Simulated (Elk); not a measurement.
**Does CrPbO3 carry moments in Elk?**

Wanted: the moments of CrPbO3 and the energy gained by spin polarisation.

Main program and level: Elk 11.2.3 (patched build); PBE with U = 3.50 eV on Cr d; all-electron APW+lo, Dirac cores, scalar-relativistic bands.

**Measured values to reproduce.**

“Unraveling structural, electronic, and magnetic ambiguities in Pb1-deltaCrO3 with an insulating charge-transfer band structure” (2024, arxiv:2410.11649) quotes from earlier work for PbCrO3, cubic perovskite (earlier literature sample): moment (ordered Cr moment from earlier neutron diffraction) 2.2 μB [literature value quoted from earlier neutron diffraction; measurement temperature not …].

## Step 1: The starting structure

It takes space group Pm-3m (No. 221, cubic). The conventional cell has a = 4.011 Å, b = 4.011 Å, c = 4.011 Å, α = 90.00°, β = 90.00°, γ = 90.00°. Nearest to Cr lie 6 O at 2.01 Å. Nearest to Pb lie 12 O at 2.84 Å. Nearest to O lie 2 Cr at 2.01 Å. Farther neighbours and most contacts between anions are not listed.

The cell comes from a database of computed structures and need not be the stable phase.

## Step 2: Run 1 (ferro +)

Parallel moments need no larger cell; this start tests for a ferromagnetic state only. A Hubbard U of customary size acts on the open shell; it was not fitted to this crystal.

The last three numbers of an atom's line are a seed field in its sphere. It points against the wanted moment and shrinks by the factor reducebf each loop.

Contents of elk.in:

```
tasks
  0

xctype
  20

rgkmax
  7.0

nempty
  12

swidth
  0.001837

reducebf
  0.6

epsengy
  1e-05

maxscl
  100

lmaxi
  3

lmaxo
  10

lmaxapw
  10

spinpol
  .true.

sppath
  './'

avec
  7.58006943110 0.00000000000 0.00000000000
  0.00000000000 7.58006943110 0.00000000000
  0.00000000000 0.00000000000 7.58006943110

atoms
  3
  'Cr.in'
  1
  0.0000000000 0.0000000000 0.0000000000   0.000000 0.000000 -0.300000
  'Pb.in'
  1
  0.5000000000 0.5000000000 0.5000000000   0.000000 0.000000 0.000000
  'O.in'
  3
  0.0000000000 0.0000000000 0.5000000000   0.000000 0.000000 0.000000
  0.0000000000 0.5000000000 0.0000000000   0.000000 0.000000 0.000000
  0.5000000000 0.0000000000 0.0000000000   0.000000 0.000000 0.000000

ngridk
  6 6 6

dft+u
  1 1
  1 2 0.128623 0.000000
```

On the command line:

```bash
$ OMP_NUM_THREADS=4 elk
```

Numbers of over 12 decimals in the logs are rounded to 6 here.

Output:

```text
Warning(gndstate): the lowest level lies among the core levels :   -2.490528621      -2.533076409
 is it the species file's wish, or a core state in the basis a second time?
Warning(gndstate): core states of species 2 leak from the muffin-tin :   0.1142361219E-02

--- INFO.OUT ---
┌─────────────────────────┐
│ Elk code version 11.2.3 │
└─────────────────────────┘

All units are atomic (Hartree, Bohr, etc.)

┌─────────────────────────────────────────────────┐
│ Ground-state run starting from atomic densities │
└─────────────────────────────────────────────────┘

Lattice vectors :
   7.580069431       0.000000000       0.000000000
   0.000000000       7.580069431       0.000000000
   0.000000000       0.000000000       7.580069431

Reciprocal lattice vectors :
  0.8289086748       0.000000000       0.000000000
   0.000000000      0.8289086748       0.000000000
   0.000000000       0.000000000      0.8289086748

Unit cell volume      :    435.5314799
Brillouin zone volume :   0.5695345225

Muffin-tin inner radius fraction :   0.1000000000E-01

Nuclei treated as point charges

Species : 1 (Cr)
 parameters loaded from : Cr.in
 name : chromium
 nuclear charge    :   -24.00000000
 electronic charge :    24.00000000
 atomic mass :    94783.09202
 muffin-tin radius :    2.137162695
 number of radial points in muffin-tin :    993
 inner part over the whole radius :   0.9889239654E-02
 number on inner part of muffin-tin    :    697
 approximate nuclear radius :   0.6987106690E-04
 number of mesh points to nuclear radius :    331
 atomic positions (lattice), magnetic fields (Cartesian) :
  1 :   0.00000000  0.00000000  0.00000000    0.00000000  0.00000000 -0.30000000

Species : 2 (Pb)
 parameters loaded from : Pb.in
 name : lead
 nuclear charge    :   -82.00000000
 electronic charge :    82.00000000
 atomic mass :    377702.4943
 muffin-tin radius :    2.800000000
 number of radial points in muffin-tin :   1393
 inner part over the whole radius :   0.9993555083E-02
 number on inner part of muffin-tin    :   1001
 approximate nuclear radius :   0.1047603524E-03
 number of mesh points to nuclear radius :    525
 atomic positions (lattice), magnetic fields (Cartesian) :
  1 :   0.50000000  0.50000000  0.50000000    0.00000000  0.00000000  0.00000000

Species : 3 (O)
 parameters loaded from : O.in
 name : oxygen
 nuclear charge    :   -8.000000000
 electronic charge :    8.000000000
 atomic mass :    29165.12205
 muffin-tin radius :    1.602872021
 number of radial points in muffin-tin :    593
 inner part over the whole radius :   0.9827933809E-02
 number on inner part of muffin-tin    :    406
 approximate nuclear radius :   0.5115538663E-04
 number of mesh points to nuclear radius :    174
 atomic positions (lattice), magnetic fields (Cartesian) :
  1 :   0.00000000  0.00000000  0.50000000    0.00000000  0.00000000  0.00000000
  2 :   0.00000000  0.50000000  0.00000000    0.00000000  0.00000000  0.00000000
  3 :   0.50000000  0.00000000  0.00000000    0.00000000  0.00000000  0.00000000

Total number of atoms per unit cell :    5
Total muffin-tin volume :    184.5903698
 ratio of muffin-tin to unit cell volume :   0.4238278479

Spin treatment :
 spin-polarised
 global magnetic field (Cartesian) :    0.000000000       0.000000000       0.000000000
 collinear magnetisation in z-direction

Number of Bravais lattice symmetries :   48
Number of crystal symmetries         :   48
Crystal has inversion symmetry
Real symmetric eigensolver will be used

k-point grid :      6     6     6
k-point offset :    0.000000000       0.000000000       0.000000000
k-point set is reduced with full crystal symmetry group
Total number of k-points :       20

Muffin-tin radius times maximum |G+k| :    7.000000000
 using average radius
Maximum |G+k| for APW functions       :    3.591298435
Maximum (1/2)|G+k|²                   :    6.448712225
Maximum |G| for potential and density :    12.00000000
Constant for pseudocharge density :    8
 order of it for each species :   15  15  15
 order of it for pair densities of each species (exact exchange by exxq0 0: 19) :   12  15   5
Radial integration step length :    1

G-vector grid sizes :     30    30    30
Number of G-vectors :    12797

Maximum angular momentum used for
 APW functions            :   10
 outer part of muffin-tin :   10
 inner part of muffin-tin :    3

Total nuclear charge    :   -130.0000000
Total core charge       :    84.00000000
Total valence charge    :    46.00000000
Total excess charge     :    0.000000000
Total electronic charge :    130.0000000

Effective Wigner radius, rₛ :   0.9282448102

Number of empty states         :     60
Total number of valence states :    168
Total number of core states    :     84

Third-order local-orbitals added for an l without core states : T
Total number of local-orbitals :     62

Exchange-correlation functional :     20     0     0
 Perdew-Burke-Ernzerhof, Phys. Rev. Lett. 77, 3865 (1996)
 gradient requirement :    1
 generalised gradient approximation (GGA)

DFT+U calculation
 fully localised limit (FLL)
 see Phys. Rev. B 52, R5467 (1995)
 species : 1 (Cr), l = 2, U =   0.12862300, J =   0.00000000

Smearing type :    3
 Fermi-Dirac
Smearing width :   0.1837000000E-02
Effective electronic temperature (K) :    580.0787206

Mixing type :    3
 Broyden mixing, J. Phys. A: Math. Gen. 17, L317 (1984)

Kohn-Sham potential initialised from atomic data

┌──────────────────────────────┐
│ Self-consistent loop started │
└──────────────────────────────┘

┌─────────────────┐
│ Loop number : 1 │
└─────────────────┘

Energies :
 Fermi                       :     0.186185
 sum of occupied eigenvalues :     -13680.284414527
 electron kinetic            :      25652.546196284
 core electron kinetic       :      25379.435947782
 Coulomb                     :     -47393.296622555
 Coulomb potential           :     -38733.305560132
 nuclear-nuclear             :     -1783.6553794874
 electron-nuclear            :     -52517.541909719
 Hartree                     :      6907.9006666517
 Madelung                    :     -28026.643842489
 xc potential                :     -599.45514831154
 xc effective B-field        :    -0.65829307245151E-01
 external B-field            :      0.000000
 exchange                    :     -457.68171910020
 correlation                 :     -6.915204
 DFT+U                       :     0.53194459613656E-01
 electron entropic           :    -0.98045487301887E-03
 total energy                :     -22205.295135585
 (external B-field energy excluded from total)

Density of states at Fermi energy :    86.97607764
 (states/Hartree/unit cell)

Estimated indirect band gap :   0.9100574050E-03
[...]
┌─────────────────┐
│ Loop number : 2 │
└─────────────────┘

Energies :
 Fermi                       :     0.181513
 sum of occupied eigenvalues :     -13680.317605183
 electron kinetic            :      25652.913303674
 core electron kinetic       :      25380.145857830
 Coulomb                     :     -47393.627430685
 Coulomb potential           :     -38733.482811197
 nuclear-nuclear             :     -1783.6553794874
 electron-nuclear            :     -52518.033609586
 Hartree                     :      6908.0615583886
 Madelung                    :     -28026.886025087
 xc potential                :     -599.66551824132
 xc effective B-field        :    -0.74109082109170E-01
 external B-field            :      0.000000
 exchange                    :     -457.72551442564
 correlation                 :     -6.914184
 DFT+U                       :     0.58627237679384E-01
 electron entropic           :    -0.99187970077688E-03
 total energy                :     -22205.296189918
 (external B-field energy excluded from total)

Density of states at Fermi energy :    89.18210230
 (states/Hartree/unit cell)

Estimated indirect band gap :   0.4724696636E-03
 from k-point 10 to k-point 13
Estimated direct band gap   :   0.4140159809E-02
 at k-point 7

Charges :
 core                        :    84.00000000
 valence                     :    46.00000000
 interstitial                :    6.474565660
 muffin-tins (core leakage)
  species : 1 (Cr)
   atom 1                    :    20.38891536     ( -0.2163488411E-06)
  species : 2 (Pb)
   atom 1                    :    79.76895850     (  0.1232396664E-02)
  species : 3 (O)
   atom 1                    :    7.789186826     ( -0.1677068084E-06)
   atom 2                    :    7.789186826     ( -0.1677068084E-06)
   atom 3                    :    7.789186826     ( -0.1677068084E-06)
 total in muffin-tins        :    123.5254343
 total calculated charge     :    129.9987763
 total charge                :    130.0000000
 error                       :   0.1223672911E-02

Moments :
 interstitial                :   0.2873267724
 muffin-tins
  species : 1 (Cr)
   atom 1                    :    1.613067007
  species : 2 (Pb)
   atom 1                    :   0.2723736344E-01
  species : 3 (O)
   atom 1                    :   0.7839574376E-02
   atom 2                    :   0.7839574376E-02
   atom 3                    :   0.7839574376E-02
 total in muffin-tins        :    1.663823093
 total moment                :    1.951149866

RMS change in Kohn-Sham potential (target) :    2.160817286     (  0.1000000000E-05)
Absolute change in total energy (target)   :   0.1054332319E-02 (  0.1000000000E-04)

[... loops 3 to 23 left out ...]

┌──────────────────┐
│ Loop number : 24 │
└──────────────────┘

Energies :
 Fermi                       :     0.197546
 sum of occupied eigenvalues :     -13669.633874681
 electron kinetic            :      25657.987574560
 core electron kinetic       :      25378.103414067
 Coulomb                     :     -47398.750602399
 Coulomb potential           :     -38720.613656295
 nuclear-nuclear             :     -1783.6553794874
 electron-nuclear            :     -52540.901470226
 Hartree                     :      6925.8062473143
 Madelung                    :     -28038.443774252
 xc potential                :     -606.85928212554
 xc effective B-field        :    -0.148511
 external B-field            :      0.000000
 exchange                    :     -457.69375825440
 correlation                 :     -6.937670
 DFT+U                       :     0.140039
 electron entropic           :    -0.93678589759488E-03
 total energy                :     -22205.255354005
 (external B-field energy excluded from total)

Density of states at Fermi energy :    85.14386755
 (states/Hartree/unit cell)

Estimated indirect band gap :   0.9978565849E-03
 from k-point 7 to k-point 18
Estimated direct band gap   :   0.3026009440E-02
 at k-point 16

Charges :
 core                        :    84.00000000
 valence                     :    46.00000000
 interstitial                :    6.785057053
 muffin-tins (core leakage)
  species : 1 (Cr)
   atom 1                    :    21.93460208     ( -0.2163832047E-06)
  species : 2 (Pb)
   atom 1                    :    80.00630845     (  0.1142361216E-02)
  species : 3 (O)
   atom 1                    :    7.091344140     ( -0.1646807006E-06)
   atom 2                    :    7.091344140     ( -0.1646807006E-06)
   atom 3                    :    7.091344140     ( -0.1646807006E-06)
 total in muffin-tins        :    123.2149429
 total calculated charge     :    129.9988628
 total charge                :    130.0000000
 error                       :   0.1137168375E-02

Moments :
 interstitial                :   0.1029915765
 muffin-tins
  species : 1 (Cr)
   atom 1                    :    2.419903103
  species : 2 (Pb)
   atom 1                    :  -0.3709834323E-01
  species : 3 (O)
   atom 1                    :  -0.1614980536
   atom 2                    :  -0.1614980536
   atom 3                    :  -0.1614980536
 total in muffin-tins        :    1.898310599
 total moment                :    2.001302176

RMS change in Kohn-Sham potential (target) :   0.2044705890E-06 (  0.1000000000E-05)
Absolute change in total energy (target)   :   0.1972421160E-05 (  0.1000000000E-04)

Convergence targets achieved

┌──────────────────┐
│ Loop number : 25 │
└──────────────────┘

Energies :
 Fermi                       :     0.197546
 sum of occupied eigenvalues :     -13669.633878540
 electron kinetic            :      25657.987576151
 core electron kinetic       :      25378.103411027
 Coulomb                     :     -47398.750608089
 Coulomb potential           :     -38720.613649984
 nuclear-nuclear             :     -1783.6553794874
 electron-nuclear            :     -52540.901488019
 Hartree                     :      6925.8062594167
 Madelung                    :     -28038.443783097
 xc potential                :     -606.85929412287
 xc effective B-field        :    -0.148511
 external B-field            :      0.000000
 exchange                    :     -457.69375854146
 correlation                 :     -6.937670
 DFT+U                       :     0.140039
 electron entropic           :    -0.93678583250211E-03
 total energy                :     -22205.255358395
 (external B-field energy excluded from total)

Density of states at Fermi energy :    85.14383926
 (states/Hartree/unit cell)

Estimated indirect band gap :   0.9978543546E-03
 from k-point 7 to k-point 18
Estimated direct band gap   :   0.3026017921E-02
 at k-point 16

Charges :
 core                        :    84.00000000
 valence                     :    46.00000000
 interstitial                :    6.785057050
 muffin-tins (core leakage)
  species : 1 (Cr)
   atom 1                    :    21.93460375     ( -0.2163836061E-06)
  species : 2 (Pb)
   atom 1                    :    80.00630830     (  0.1142361219E-02)
  species : 3 (O)
   atom 1                    :    7.091343635     ( -0.1646803169E-06)
   atom 2                    :    7.091343635     ( -0.1646803169E-06)
   atom 3                    :    7.091343635     ( -0.1646803169E-06)
 total in muffin-tins        :    123.2149430
 total calculated charge     :    129.9988628
 total charge                :    130.0000000
 error                       :   0.1137168388E-02

Moments :
 interstitial                :   0.1029906874
 muffin-tins
  species : 1 (Cr)
   atom 1                    :    2.419901444
  species : 2 (Pb)
   atom 1                    :  -0.3709864454E-01
  species : 3 (O)
   atom 1                    :  -0.1614970637
   atom 2                    :  -0.1614970637
   atom 3                    :  -0.1614970637
 total in muffin-tins        :    1.898311608
 total moment                :    2.001302296

┌──────────────────────────────┐
│ Self-consistent loop stopped │
└──────────────────────────────┘

Warning : the lowest level lies among the core levels :   -2.490528621      -2.533076409

Warning : core states of species 2 leak from the muffin-tin :   0.1142361219E-02

Wrote STATE.OUT
```

It took 27 min on 4 threads of Intel Xeon at 2.50GHz (Skylake/Cascade Lake), shared host; peak memory 0.73 GiB.

Spin moment in the muffin-tin sphere by atom:

```tsv
atom	spin moment in the muffin-tin sphere (μB)
Cr1	2.42
Pb2	-0.04
O3	-0.16
O4	-0.16
O5	-0.16
```

Numbers from this step:

| Property | Result |
| --- | --- |
| density of states at the Fermi level | 3.129 states/eV/cell |
| moment between the spheres | 0.1030 μB |
| magnetization | 2.001 μB |
| final state | ferromagnetic |

After 25 cycles the largest moment stands at 2.42 μB.

(Continued in part 2 of 2.)

[Logs and program files are shortened in this print: banners, set-up blocks, solver, clock and traceback lines can be left out without a mark of their own.]

[Logs are printed without paths, hosts, clocks, repeated set-up lines and the standing remarks that a program may print on its own settings, such as how far it seeks lower states.]

[Hosts, paths, dates, database ids (printed as entryN), source tags and the programs' standing remarks are cut or masked in the printed files.]

[Where a cell is said to come from a database of computed structures, the database is the Materials Project.]
